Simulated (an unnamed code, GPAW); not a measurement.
# Which magnetic ion is it?

A crystal has the composition M2P2O7, where M is a 3d element. A calculation (PBE+U, spin-orbit coupling in second variation, the unnamed code) gives:

| Quantity | Value |
| --- | --- |
| S | 1/2 |
| g, averaged over the cell's ions | 2.1060, 2.1064, 2.2850 |
| moment in its sphere | 0.71 μB |

**Question.** Which ion is it, and why?

The crystal is Cu2P2O7, space group C2/m. The spin sits on Cu, with 6 O at 1.94 to 2.58 Å round it. With the usual charges of the other elements M must be +2. High-spin ions of that charge with S = 1/2 are d9 and d1, Cu and Sc; the sign of the g shift picks Cu²⁺ d⁹. Low-spin ions are left aside. The shift is positive: in a shell more than half full the orbital moment adds to the spin.

The run (unnamed code, SCF and magnetic anisotropy, PBE+U, spin-polarised, Cu2P2O7, 11 atoms, k-mesh 3×3×4, cutoff 420 eV) took 38 s on 4 threads of Arm Neoverse V2, shared host.

[Hosts, paths, dates, database ids (printed as entryN), source tags and the programs' standing remarks are cut or masked in the printed files.]
